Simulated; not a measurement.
# Charge state +1 of V_O in ThSiO4 (I4_1/amd)

One charge state (+1) of a vacancy in ThSiO4 (I4_1/amd), run in a cell of 48 host atoms with 1 O taken out.

Program: an electronic-structure code. Level of theory: plane-wave PAW DFT, r2SCAN; relaxation and single points of a defect supercell at fixed charge in a uniform background. Results are calculated unless marked as measured.

### Step 1. Set-up

The cell holds 47 atoms: 8 Th, 8 Si and 31 O. Cell: a = 9.549 Å, b = 9.549 Å, c = 10.113 Å, α = 58.0°, β = 58.0°, γ = 64.0°. It derives from ThSiO4 (space group I4_1/amd). Nearest the centre at fractional (0.494, 0.671, 0.506): Si11 at 1.64 Å, Th6 at 2.38 Å, Th4 at 2.47 Å, O30 at 2.52 Å, O33 at 2.75 Å, O46 at 2.75 Å, O42 at 2.86 Å, O20 at 3.07 Å. The cell carries charge +1.

Known beforehand: the electronic dielectric constant, (3.70, 3.70, 3.93), and the static one, (14.53, 14.53, 12.47), computed on the host (DFPT, PBEsol, on the r2SCAN cell), and a cell off the functional's own equilibrium shifts the ionic part.

The cell's shortest repeat is 9.5 Å.

The total moment is held at 1 μB.

### Step 2. Geometry, r2SCAN

Each atom starts 0.08 Å or so off its site in a random direction: a symmetric start keeps its symmetry, and would miss off-centre moves and Jahn–Teller distortions. Forces are taken at the zone centre alone. The cell holds 1 electron fewer than the neutral one, with a uniform background that keeps it neutral on the whole. The electron count is odd, so at least one spin is unpaired; this run locks the moment at 1 μB.

qp1_M1.relax/input.yaml reads:

```yaml
crystal:
  lattice:
    - [0.0, 7.1510808, 6.32788524]
    - [7.1510808, 0.0, 6.32788524]
    - [7.1510808, 7.1510808, 0.0]
  atoms:
    - { symbol: Th, position: [0.0, 0.0, 0.5] }
    - { symbol: Th, position: [0.25, 0.25, 0.75] }
    - { symbol: Th, position: [0.5, 0.5, 0.0] }
    - { symbol: Th, position: [0.75, 0.75, 0.25] }
    - { symbol: Th, position: [0.125, 0.625, 0.375] }
    - { symbol: Th, position: [0.375, 0.875, 0.625] }
    - { symbol: Th, position: [0.625, 0.125, 0.875] }
    - { symbol: Th, position: [0.875, 0.375, 0.125] }
    - { symbol: Si, position: [0.0, 0.0, 0.0] }
    - { symbol: Si, position: [0.25, 0.25, 0.25] }
    - { symbol: Si, position: [0.5, 0.5, 0.5] }
    - { symbol: Si, position: [0.75, 0.75, 0.75] }
    - { symbol: Si, position: [0.125, 0.625, 0.875] }
    - { symbol: Si, position: [0.375, 0.875, 0.125] }
    - { symbol: Si, position: [0.625, 0.125, 0.375] }
    - { symbol: Si, position: [0.875, 0.375, 0.625] }
    - { symbol: O, position: [0.24447616, 0.42069318, 0.25552384] }
    - { symbol: O, position: [0.49447616, 0.67069318, 0.50552384] }
    - { symbol: O, position: [0.74447616, 0.92069318, 0.75552384] }
    - { symbol: O, position: [0.99447616, 0.17069318, 0.00552384] }
    - { symbol: O, position: [0.11947616, 0.79569318, 0.70430682] }
    - { symbol: O, position: [0.36947616, 0.04569318, 0.95430682] }
    - { symbol: O, position: [0.61947616, 0.29569318, 0.20430682] }
    - { symbol: O, position: [0.86947616, 0.54569318, 0.45430682] }
    - { symbol: O, position: [0.04569318, 0.36947616, 0.63052384] }
    - { symbol: O, position: [0.29569318, 0.61947616, 0.88052384] }
    - { symbol: O, position: [0.54569318, 0.86947616, 0.13052384] }
    - { symbol: O, position: [0.79569318, 0.11947616, 0.38052384] }
    - { symbol: O, position: [0.17069318, 0.99447616, 0.82930682] }
    - { symbol: O, position: [0.42069318, 0.24447616, 0.07930682] }
    - { symbol: O, position: [0.67069318, 0.49447616, 0.32930682] }
    - { symbol: O, position: [0.92069318, 0.74447616, 0.57930682] }
    - { symbol: O, position: [0.07930682, 0.25552384, 0.24447616] }
    - { symbol: O, position: [0.32930682, 0.50552384, 0.49447616] }
    - { symbol: O, position: [0.57930682, 0.75552384, 0.74447616] }
    - { symbol: O, position: [0.82930682, 0.00552384, 0.99447616] }
    - { symbol: O, position: [0.20430682, 0.88052384, 0.29569318] }
    - { symbol: O, position: [0.45430682, 0.13052384, 0.54569318] }
    - { symbol: O, position: [0.70430682, 0.38052384, 0.79569318] }
    - { symbol: O, position: [0.95430682, 0.63052384, 0.04569318] }
    - { symbol: O, position: [0.13052384, 0.45430682, 0.86947616] }
    - { symbol: O, position: [0.38052384, 0.70430682, 0.11947616] }
    - { symbol: O, position: [0.63052384, 0.95430682, 0.36947616] }
    - { symbol: O, position: [0.88052384, 0.20430682, 0.61947616] }
    - { symbol: O, position: [0.00552384, 0.82930682, 0.17069318] }
    - { symbol: O, position: [0.25552384, 0.07930682, 0.42069318] }
    - { symbol: O, position: [0.50552384, 0.32930682, 0.67069318] }
    - { symbol: O, position: [0.75552384, 0.57930682, 0.92069318] }
  supercell: [1, 1, 1]
  defects: [{ vacancy: 17 }]
total_charge: 1
basis:
  ecutwfc: 500
  xc_grid: 2
hamiltonian:
  xc: r2scan
kpoints:
  mp_grid: { grid: [1, 1, 1] }
magnetization:
  spin_polarized: true
  initial_magnetization: 1
  spin_locking: { lock_magnetization: hard }
scf:
  occupations: { method: fixed }
  max_iter: 60
output:
  forces: true
  charged_corrections: { epsilon: [3.7, 3.7, 3.93], static_epsilon: [14.53, 14.53, 12.47] }
relax:
  f_tol: 0.03
  max_steps: 80
  random_displacement: { amplitude: 0.08, seed: 8126 }
checkpoint:
  write: "../qp1_M1.relax.run"
  compress: false
  write_wavefunctions: true
  write_every: 100000
```

Run with:

```bash
dft run input.yaml --threads 4 --pin off --max-ram 7536MiB --backend cpu --events-out ev --progress --plain --runs-dir out
```

Numbers of over 12 decimals in the logs are rounded to 6 here.

What it wrote:

```text
[... repeated set-up lines and file paths are left out, and long positions are rounded to six places ...]
Warning: This run holds its total moment fixed (magnetization.spin_locking.lock_magnetization: hard) and mixes its density by anderson or broyden (scf.mixing.algorithm, typed or taken by auto). [...]
Engine: dft, aarch64-unknown-linux-gnu
Pseudopotentials: kind: paw
Pseudopotential: Th, paw, valence charge 12, recommended cutoff 500 eV (meta_gga), Th.paw
Pseudopotential: Si, paw, valence charge 4, recommended cutoff 500 eV (meta_gga), Si.paw
Pseudopotential: O, paw, valence charge 6, recommended cutoff 500 eV (meta_gga), O.paw
Functional definition: r2SCAN
  parameter k0 = 0.174
  parameter k1 = 0.065
  parameter a1 = 4.9479
  exchange = r2scan_x(k0 = k0, k1 = k1, a1 = a1)
  correlation = r2scan_c
Crystal: 47 atoms, lattice volume = 647.190 Å³
Basis set: ecut = 500 eV, 16423 PW (Γ), exchange–correlation on 144×144×150 points (8 copies of the dense FFT grid, shifted against one another)
Bands: 204, of which v1, the nominal top of the filled ones, is band 157 counted from 1 (156 counted from 0)
Symmetry: 1 space group operations
k-points: 1
Non-local potential: Th, projectors of the file, l = 0: 3, l = 1: 2, l = 2: 2, l = 3: 3
Non-local potential: Si, projectors of the file, l = 0: 2, l = 1: 2, l = 2: 2
Non-local potential: O, projectors of the file, l = 0: 2, l = 1: 2, l = 2: 1
PAW form: soft (Blöchl's): semilocal exchange-correlation on the pseudo side does not see the compensation charge
PAW frozen core: Th, regenerated for the run's functional (the file was generated under x = pbe(κ = 0.804, μ = 0.219515), c = pbe(β = 0.066725))
PAW frozen core: Si, regenerated for the run's functional (the file was generated under x = pbe(κ = 0.804, μ = 0.219515), c = pbe(β = 0.066725))
PAW frozen core: O, regenerated for the run's functional (the file was generated under x = pbe(κ = 0.804, μ = 0.219515), c = pbe(β = 0.066725))
PAW one-centre angular grid: Th, 974 points (default); XC on 160 Gauss nodes
PAW one-centre angular grid: Si, 302 points (default); XC on 160 Gauss nodes
PAW one-centre angular grid: O, 302 points (default); XC on 160 Gauss nodes
Initial density: superposition of atomic densities (chi_scale 0.1, normalization cell, long waves kept (reshape's long-wave potential 0.12 eV rms))
Starting moments: Σ|m| = 1 μB on 47 of 47 sites
Initial wavefunctions: pseudopotential atomic-orbital guess
Functional: x = r2scan, c = r2scan; τ floored in thin density (d = 2e-4 eV/Å³)
SCF iter   1: F=—  HF=-128797.042743 eV  |F-HF|=—  |Δ(HF+E_count)|=         —  Δρ=4.12e-2 (↑3.96e-2 ↓4.12e-2)  dr2=5.24e1  dr2_τ=1.63e0  dr2_m=1.00e-1  M=1.000 μB ∫|m|=1.060 μB  β_m=1.20  ethr=3.10e-3  ⟨swp⟩=4.0  Hψ=1335  notcnv=0  defer=83
preconditioner: auto → Resta (q_TF=auto, 2.417 Å⁻¹)  ε∞=4.6  [insulator: Δε(μ)=1.904 eV  Ē_g=13.327 eV  n_scr=160 (ndim 8)  ℏωp=25.2 eV  f_vac=0.000  ε∞_Penn≈4.6]
spin=Collinear: Resta preconditioning applied to the charge; magnetization (m = ρ↑ − ρ↓) channel mixes plain (no charge-response kernel on spin).
SCF iter   2: F=—  HF=-128790.057377 eV  |F-HF|=—  |Δ(HF+E_count)|=    6.99e0  Δρ=2.49e-2 (↑2.48e-2 ↓2.49e-2)  dr2=2.13e1  dr2_τ=1.71e-1  dr2_m=1.60e-3  M=1.000 μB ∫|m|=1.068 μB  β_m=1.20  ethr=3.10e-3  ⟨swp⟩=4.0  Hψ=738  notcnv=0  defer=86  κ⁻¹=1.0e0(r=1)
SCF iter   3: F=—  HF=-128788.506614 eV  |F-HF|=—  |Δ(HF+E_count)|=    1.55e0  Δρ=1.41e-2 (↑1.39e-2 ↓1.41e-2)  dr2=4.93e0  dr2_τ=4.71e-2  dr2_m=3.06e-3  M=1.000 μB ∫|m|=1.114 μB  β_m=1.20  ethr=3.10e-3  ⟨swp⟩=4.0  Hψ=684  notcnv=0  defer=86  κ⁻¹=1.0e-1(r=2)
SCF iter   4: F=—  HF=-128788.490992 eV  |F-HF|=—  |Δ(HF+E_count)|=   1.56e-2  Δρ=7.08e-3 (↑6.94e-3 ↓7.08e-3)  dr2=9.36e-1  dr2_τ=1.50e-2  dr2_m=1.22e-3  M=1.000 μB ∫|m|=1.080 μB  β_m=1.20  ethr=1.57e-3  ⟨swp⟩=4.5  Hψ=589  notcnv=0  defer=90  κ⁻¹=2.4e-2(r=3)
SCF iter   5: F=—  HF=-128788.525179 eV  |F-HF|=—  |Δ(HF+E_count)|=   3.42e-2  Δρ=2.35e-3 (↑2.35e-3 ↓2.28e-3)  dr2=1.65e-1  dr2_τ=1.70e-3  dr2_m=4.84e-4  M=1.000 μB ∫|m|=1.081 μB  β_m=1.20  ethr=2.99e-4  ⟨swp⟩=4.0  Hψ=512  notcnv=0  defer=90  κ⁻¹=1.4e-3(r=4)
SCF iter   6: F=—  HF=-128788.539679 eV  |F-HF|=—  |Δ(HF+E_count)|=   1.45e-2  Δρ=1.06e-3 (↑1.02e-3 ↓1.06e-3)  dr2=2.90e-2  dr2_τ=3.23e-4  dr2_m=9.07e-4  M=1.000 μB ∫|m|=1.084 μB  β_m=1.20  ethr=5.26e-5  ⟨swp⟩=4.0  Hψ=579  notcnv=0  defer=91  κ⁻¹=6.7e-4(r=5)
SCF iter   7: F=—  HF=-128788.545920 eV  |F-HF|=—  |Δ(HF+E_count)|=   6.24e-3  Δρ=5.88e-4 (↑5.88e-4 ↓5.59e-4)  dr2=5.11e-3  dr2_τ=1.13e-4  dr2_m=4.55e-5  M=1.000 μB ∫|m|=1.074 μB  β_m=1.20  ethr=9.26e-6  ⟨swp⟩=4.5  Hψ=547  notcnv=0  defer=91  κ⁻¹=6.6e-5(r=6)
SCF iter   8: F=—  HF=-128788.547506 eV  |F-HF|=—  |Δ(HF+E_count)|=   1.59e-3  Δρ=2.79e-4 (↑2.58e-4 ↓2.79e-4)  dr2=1.24e-3  dr2_τ=2.36e-5  dr2_m=3.19e-5  M=1.000 μB ∫|m|=1.075 μB  β_m=1.20  ethr=1.63e-6  ⟨swp⟩=2.0  Hψ=629  notcnv=0  defer=91  κ⁻¹=2.3e-5(r=7)
SCF iter   9: F=—  HF=-128788.548042 eV  |F-HF|=—  |Δ(HF+E_count)|=   5.36e-4  Δρ=9.73e-5 (↑8.84e-5 ↓9.73e-5)  dr2=1.46e-4  dr2_τ=4.56e-6  dr2_m=5.44e-6  M=1.000 μB ∫|m|=1.072 μB  β_m=1.20  ethr=3.96e-7  ⟨swp⟩=2.0  Hψ=563  notcnv=0  defer=91  κ⁻¹=8.7e-6(r=8)
SCF iter  10: F=—  HF=-128788.548132 eV  |F-HF|=—  |Δ(HF+E_count)|=   9.02e-5  Δρ=4.47e-5 (↑4.47e-5 ↓4.44e-5)  dr2=3.29e-5  dr2_τ=8.24e-7  dr2_m=2.19e-7  M=1.000 μB ∫|m|=1.071 μB  β_m=1.20  ethr=4.68e-8  ⟨swp⟩=2.0  Hψ=621  notcnv=0  defer=91  κ⁻¹=1.6e-6(r=8)
SCF iter  11: F=-128788.548151 eV  HF=-128788.548145 eV  |F-HF|=6.49e-6  |Δ(HF+E_count)|=   1.24e-5  Δρ=2.62e-5 (↑2.62e-5 ↓2.62e-5)  dr2=1.19e-5  dr2_τ=2.57e-7  dr2_m=5.44e-8  M=1.000 μB ∫|m|=1.071 μB  ethr=7.19e-9  ⟨swp⟩=3.5  Hψ=1043  notcnv=0
SCF 1 converged in 11 iterations: F = -128788.548151 eV  dr2 = 1.19e-5
  greatest PAW one-centre occupation: 0.974 electrons in one spin orbital (limit 2), on the Th atom at site 3 (counted from 0), in its partial waves of l = 0
relax step   1: F+E_penalty+E_count = -128788.54815123 eV  Δ(F+E_penalty+E_count) = +0.000e0 eV  max|allowed force component| = 6.117e0 eV/Å  Δτ_max = 0.0000 Å  (11 SCF iters, dr2 threshold 2.25e-5 eV, accepted)
[... the SCF cycles and remarks between the steps are left out from here to the last step ...]
relax step   2: F+E_penalty+E_count = -128790.64005235 eV  Δ(F+E_penalty+E_count) = -2.092e0 eV  max|allowed force component| = 4.148e0 eV/Å  Δτ_max = 0.1949 Å  (8 SCF iters, dr2 threshold 1.00e-4 eV, accepted)
[...]
SCF iter   3: F=—  HF=-128792.039547 eV  |F-HF|=—  |Δ(HF+E_count)|=   5.08e-5  Δρ=1.22e-4 (↑1.22e-4 ↓1.22e-4)  dr2=2.34e-4  dr2_τ=4.23e-6  dr2_m=2.02e-7  M=1.000 μB ∫|m|=1.062 μB  β_m=1.20  ethr=2.10e-7  ⟨swp⟩=1.5  Hψ=322  notcnv=0  defer=89  κ⁻¹=2.1e-2(r=2)
SCF iter   4: F=—  HF=-128792.039571 eV  |F-HF|=—  |Δ(HF+E_count)|=   2.43e-5  Δρ=2.70e-5 (↑2.64e-5 ↓2.70e-5)  dr2=1.19e-5  dr2_τ=2.10e-7  dr2_m=8.35e-8  M=1.000 μB ∫|m|=1.062 μB  β_m=1.20  ethr=7.48e-8  ⟨swp⟩=2.0  Hψ=610  notcnv=0  defer=88  κ⁻¹=6.7e-4(r=3)
SCF iter   5: F=—  HF=-128792.039328 eV  |F-HF|=—  |Δ(HF+E_count)|=   2.44e-4  Δρ=1.54e-5 (↑1.54e-5 ↓1.52e-5)  dr2=3.96e-6  dr2_τ=6.84e-8  dr2_m=1.70e-8  M=1.000 μB ∫|m|=1.062 μB  β_m=1.20  ethr=3.80e-9  ⟨swp⟩=2.0  Hψ=496  notcnv=0  defer=88  κ⁻¹=3.1e-4(r=4)
SCF iter   6: F=—  HF=-128792.039329 eV  |F-HF|=—  |Δ(HF+E_count)|=   1.78e-6  Δρ=7.35e-6 (↑7.10e-6 ↓7.35e-6)  dr2=8.97e-7  dr2_τ=1.68e-8  dr2_m=6.49e-9  M=1.000 μB ∫|m|=1.062 μB  β_m=1.20  ethr=1.27e-9  ⟨swp⟩=2.0  Hψ=485  notcnv=0  defer=88  κ⁻¹=6.6e-5(r=5)
SCF iter   7: F=—  HF=-128792.039330 eV  |F-HF|=—  |Δ(HF+E_count)|=   5.39e-7  Δρ=2.61e-6 (↑2.60e-6 ↓2.61e-6)  dr2=1.22e-7  dr2_τ=2.69e-9  dr2_m=1.78e-9  M=1.000 μB ∫|m|=1.062 μB  β_m=1.20  ethr=2.87e-10  ⟨swp⟩=2.0  Hψ=583  notcnv=0  defer=88  κ⁻¹=1.4e-5(r=6)
SCF iter   8: F=-128792.039330 eV  HF=-128792.039330 eV  |F-HF|=1.75e-8  |Δ(HF+E_count)|=   1.04e-7  Δρ=1.50e-6 (↑1.50e-6 ↓1.50e-6)  dr2=3.98e-8  dr2_τ=6.51e-10  dr2_m=7.66e-11  M=1.000 μB ∫|m|=1.062 μB  ethr=3.19e-11  ⟨swp⟩=3.5  Hψ=1043  notcnv=0
SCF 5 converged in 8 iterations: F = -128792.039330 eV  dr2 = 3.98e-8
relax step   5: F+E_penalty+E_count = -128792.03932996 eV  Δ(F+E_penalty+E_count) = -7.182e-4 eV  max|allowed force component| = 2.131e-2 eV/Å  Δτ_max = 0.0092 Å  (8 SCF iters, accepted)
NSCF: frozen V_eff on 1 k-points
the band table was solved once a step of the walk had ended and its energy, with any forces and stress, was formed, with the checks that follow a solve (2112 applications of the Hamiltonian). They found nothing against the state; [...]
iter 1 solved again at ethr=1.27e-11 eV; its pass at ethr=3.10e-3 eV (dr2=3.99e-8 eV) is discarded
SCF iter   1: F=—  HF=-128792.039330 eV  |F-HF|=—  |Δ(HF+E_count)|=         —  Δρ=1.50e-6 (↑1.50e-6 ↓1.49e-6)  dr2=3.99e-8  dr2_τ=6.50e-10  dr2_m=7.68e-11  M=1.000 μB ∫|m|=1.062 μB  β_m=1.20  ethr=1.27e-11  ⟨swp⟩=1.0  Hψ=1136  notcnv=0
SCF iter   2: F=-128792.039330 eV  HF=-128792.039330 eV  |F-HF|=1.23e-8  |Δ(HF+E_count)|=   8.51e-9  Δρ=1.11e-6 (↑1.11e-6 ↓1.11e-6)  dr2=2.37e-8  dr2_τ=3.50e-10  dr2_m=2.47e-12  M=1.000 μB ∫|m|=1.062 μB  ethr=1.27e-11  ⟨swp⟩=2.0  Hψ=729  notcnv=0
SCF 6 converged in 2 iterations: F = -128792.039330 eV  dr2 = 2.37e-8
NSCF: frozen V_eff on 1 k-points
the band table was solved once a step of the walk had ended and its energy, with any forces and stress, was formed, with the checks that follow a solve (1378 applications of the Hamiltonian). They found nothing against the state; [...]
SCF converged after 2 iterations
Stability not checked: this state was not tested for a lower state beside it, because the mixer in use, unlike msr1, does not test its closes by its own steps (another_mixer; see scf.mixing.algorithm and scf.lower_state_search)
Magnetization: 1.0000 μB (157.0000 up, 156.0000 down)
Absolute magnetization: 1.0666 μB (∫|ρ↑−ρ↓|, with the PAW one-centre terms)
Spin contamination: 0.0028 ħ² per cell (⟨S²⟩ above its minimum at these occupations)
Per-site moments (μB) at R_I (Å): [(4.646897744910641e-6, 0.980174), (0.0018944, 0.969510), (4.600261456641352e-6, 0.980184), [... 44 left out ...]
Free energy (F): -128792.039330 eV
Harris-Foulkes:  -128792.039330 eV  (|F-HF|=1.23e-8)
Internal energy: -128792.039330 eV  (E = F + TS)
E sigma→0 (E₀):  -128792.039330 eV
Fermi energy:    8.548769 (↑ 8.548769, ↓ 7.063623) eV
--- Per-component energies (eV) ---
  E_band       = -652.278835
  E_kinetic    = 7695.435201
  E_local      = -15659.247906  (includes V_loc(G=0)·N_el)
  E_nonlocal   = 2887.514759
  E_hartree    = 5455.822918
  E_xc         = -5702.842774
  E_vxc        = -5288.202828  (∫ρ·V_xc dr)
  E_paw        = -105719.036814  (= ΣΔE_a)
  E_vpaw       = -1512.906929  (= ΣTr[D̂ρ^β])
  E_aug_tail   = 0.033938  (compensation charges beyond the density's cutoff)
  E_vtau       = 313.449162  (kinetic-family band-sum trace: ∫τ·v_τ [+ j·A + Jᵃ·Aᵃ] dr)
  E_ewald      = -17749.299414
  E_core_change = -0.419238  (= ΣΔE_core)
  E_smearing   = -0.000000  (= −TS)
  E_closure    = -0.000000  (closes the sum)
  E_deformation_potential = 17.228516  (in the stress; not in F)
  Σ components = -128792.039330   (vs F -128792.039330, Δ=0.00e0)
--- Forces (eV/Å), atoms counted from 1 ---
  atom   1  Th    -0.00281291     0.00046483    -0.00173034
  atom   2  Th     0.00386203     0.00021449    -0.00014463
  [... 1 atom left out ...]
  atom   4  Th    -0.00212310     0.00026575     0.00303436
  [... 1 atom left out ...]
  atom   6  Th     0.00167628    -0.00015445    -0.00469132
  [... 4 atoms left out ...]
  atom  11  Si     0.02131103     0.00006533     0.01071218
  [... 8 atoms left out ...]
  atom  20  O      0.00191492     0.00062471    -0.00124132
  [... 2 atoms left out ...]
  atom  23  O      0.00070933     0.00141052     0.00216338
  [... 1 atom left out ...]
  atom  25  O      0.00145443    -0.00009939    -0.00139206
  [... 4 atoms left out ...]
  atom  30  O     -0.00529899    -0.00033035     0.00389095
  [... 2 atoms left out ...]
  atom  33  O     -0.00508493    -0.00266939    -0.00375983
  [... 8 atoms left out ...]
  atom  42  O      0.00027551    -0.00012878     0.00309911
  [... 3 atoms left out ...]
  atom  46  O     -0.00459991     0.00359976    -0.00408694
  [... 1 atom left out ...]
  max |Σ_I F_I| component: 8.27e-4 eV/Å
--- Charged-cell corrections in eV (Makov–Payne, q = +1.000 e, ε = [14.530, 14.530, 12.470]) ---
  F (periodic)     = -128792.039330  (uncorrected; the corrections below are reported, never added to it)
  E_corr1          = +0.174104  (monopole, q²α_M/2ε̄L, of the cell on which ε is isotropic)
  F Makov-Payne    = -128791.865226  (F + E_corr1; no measured alignment; for a localised charge, not one spread in a band: unchecked)
  no potential alignment in this run, which stands beside a crystal: run the host's input off dft write-host-input, and read the two finished runs by dft place-levels (neither reads a slab, a wire or a sheet, whose cell leaves a vacuum)
--- Band table (eV) ---
  k-point 0 ↑: bands = ["-30.4581", "-30.3742", "-30.2933", "-30.2697", [... 196 left out ...] "13.7983", "13.8107", "13.8133", "13.8470"]
  k-point 0 ↓: bands = ["-30.4422", "-30.3566", "-30.2894", "-30.2660", [... 196 left out ...] "13.8004", "13.8160", "13.8174", "13.8512"]
--- Relaxed structure (5 steps of the walk, 5 accepted, 0 SCFs on fresh bases) ---
  F+E_penalty+E_count = -128792.03932996 eV   max|allowed force component| = 2.131e-2 eV/Å
  atoms:
    - { symbol: Th, position: [-0.003030, 0.000581, 0.501163] }
    - { symbol: Th, position: [0.248427, 0.248900, 0.750678] }
    [... 1 atom left out ...]
    - { symbol: Th, position: [0.760272, 0.749984, 0.238829] }
    [... 1 atom left out ...]
    - { symbol: Th, position: [0.371051, 0.881081, 0.628108] }
    [... 4 atoms left out ...]
    - { symbol: Si, position: [0.501596, 0.490725, 0.497509] }
    [... 8 atoms left out ...]
    - { symbol: O, position: [0.128121, 0.791944, 0.696782] }
    [... 2 atoms left out ...]
    - { symbol: O, position: [0.859757, 0.549406, 0.457407] }
    [... 1 atom left out ...]
    - { symbol: O, position: [0.302336, 0.617737, 0.871050] }
    [... 4 atoms left out ...]
    - { symbol: O, position: [0.671542, 0.499943, 0.327568] }
    [... 2 atoms left out ...]
    - { symbol: O, position: [0.329673, 0.503346, 0.492469] }
    [... 8 atoms left out ...]
    - { symbol: O, position: [0.627217, 0.947532, 0.371938] }
    [... 3 atoms left out ...]
    - { symbol: O, position: [0.506652, 0.326369, 0.669416] }
    [... 1 atom left out ...]
```

Wall time 87 s (4 threads of Arm Neoverse V1, shared host); peak memory 1.5 GiB; 5.7 min of CPU time.

Step by step:

| step | energy less that of the first step (eV) | largest force component (eV/Å) |
| --- | --- | --- |
| 1 | 0.0000 | 6.1172 |
| 2 | -2.0919 | 4.1484 |
| 3 | -3.4729 | 0.1568 |
| 4 | -3.4905 | 0.0414 |
| 5 | -3.4912 | 0.0213 |

The atoms that moved most (Å, from the sites as typed, ahead of the random displacement, the mean shift of all atoms taken out):

| atom | dx | dy | dz | length |
| --- | --- | --- | --- | --- |
| Th4 | -0.071 | 0.000 | 0.075 | 0.103 |
| Si11 | -0.076 | 0.000 | -0.039 | 0.085 |
| O20 | -0.072 | 0.014 | 0.041 | 0.084 |
| O25 | -0.072 | -0.014 | 0.041 | 0.084 |
| Th6 | 0.074 | 0.000 | 0.023 | 0.078 |
| O26 | 0.058 | 0.041 | -0.028 | 0.076 |
| O23 | 0.057 | -0.041 | -0.028 | 0.076 |
| O30 | 0.035 | 0.000 | 0.050 | 0.061 |

The largest force component ends at 0.0213 eV/Å, within the tolerance of 0.03 eV/Å. The energy fell by 3.49 eV, counted from the randomly displaced start.

Neighbours of the ideal centre at the end:

```
atom  distance (Å)
Si11         1.733
 Th6         2.444
 O30         2.494
 Th4         2.562
 O46         2.769
 O33         2.775
 O42         2.787
 O25         2.990
 O20         2.995
 O23         2.999
 O26         3.009
```

(Continued in part 2 of 2.)

[Logs are printed without paths, hosts, clocks, repeated set-up lines and the standing remarks that a program may print on its own settings, such as how far it seeks lower states.]

[Hosts, paths, dates, database ids (printed as entryN), source tags and the programs' standing remarks are cut or masked in the printed files.]

[A defect's name tells the site on which it was built; relaxed atoms can leave that site.]

[For some hosts the program warned that the k-mesh of the response run may be too coarse for force constants and the static dielectric constant; such warnings are not shown here.]
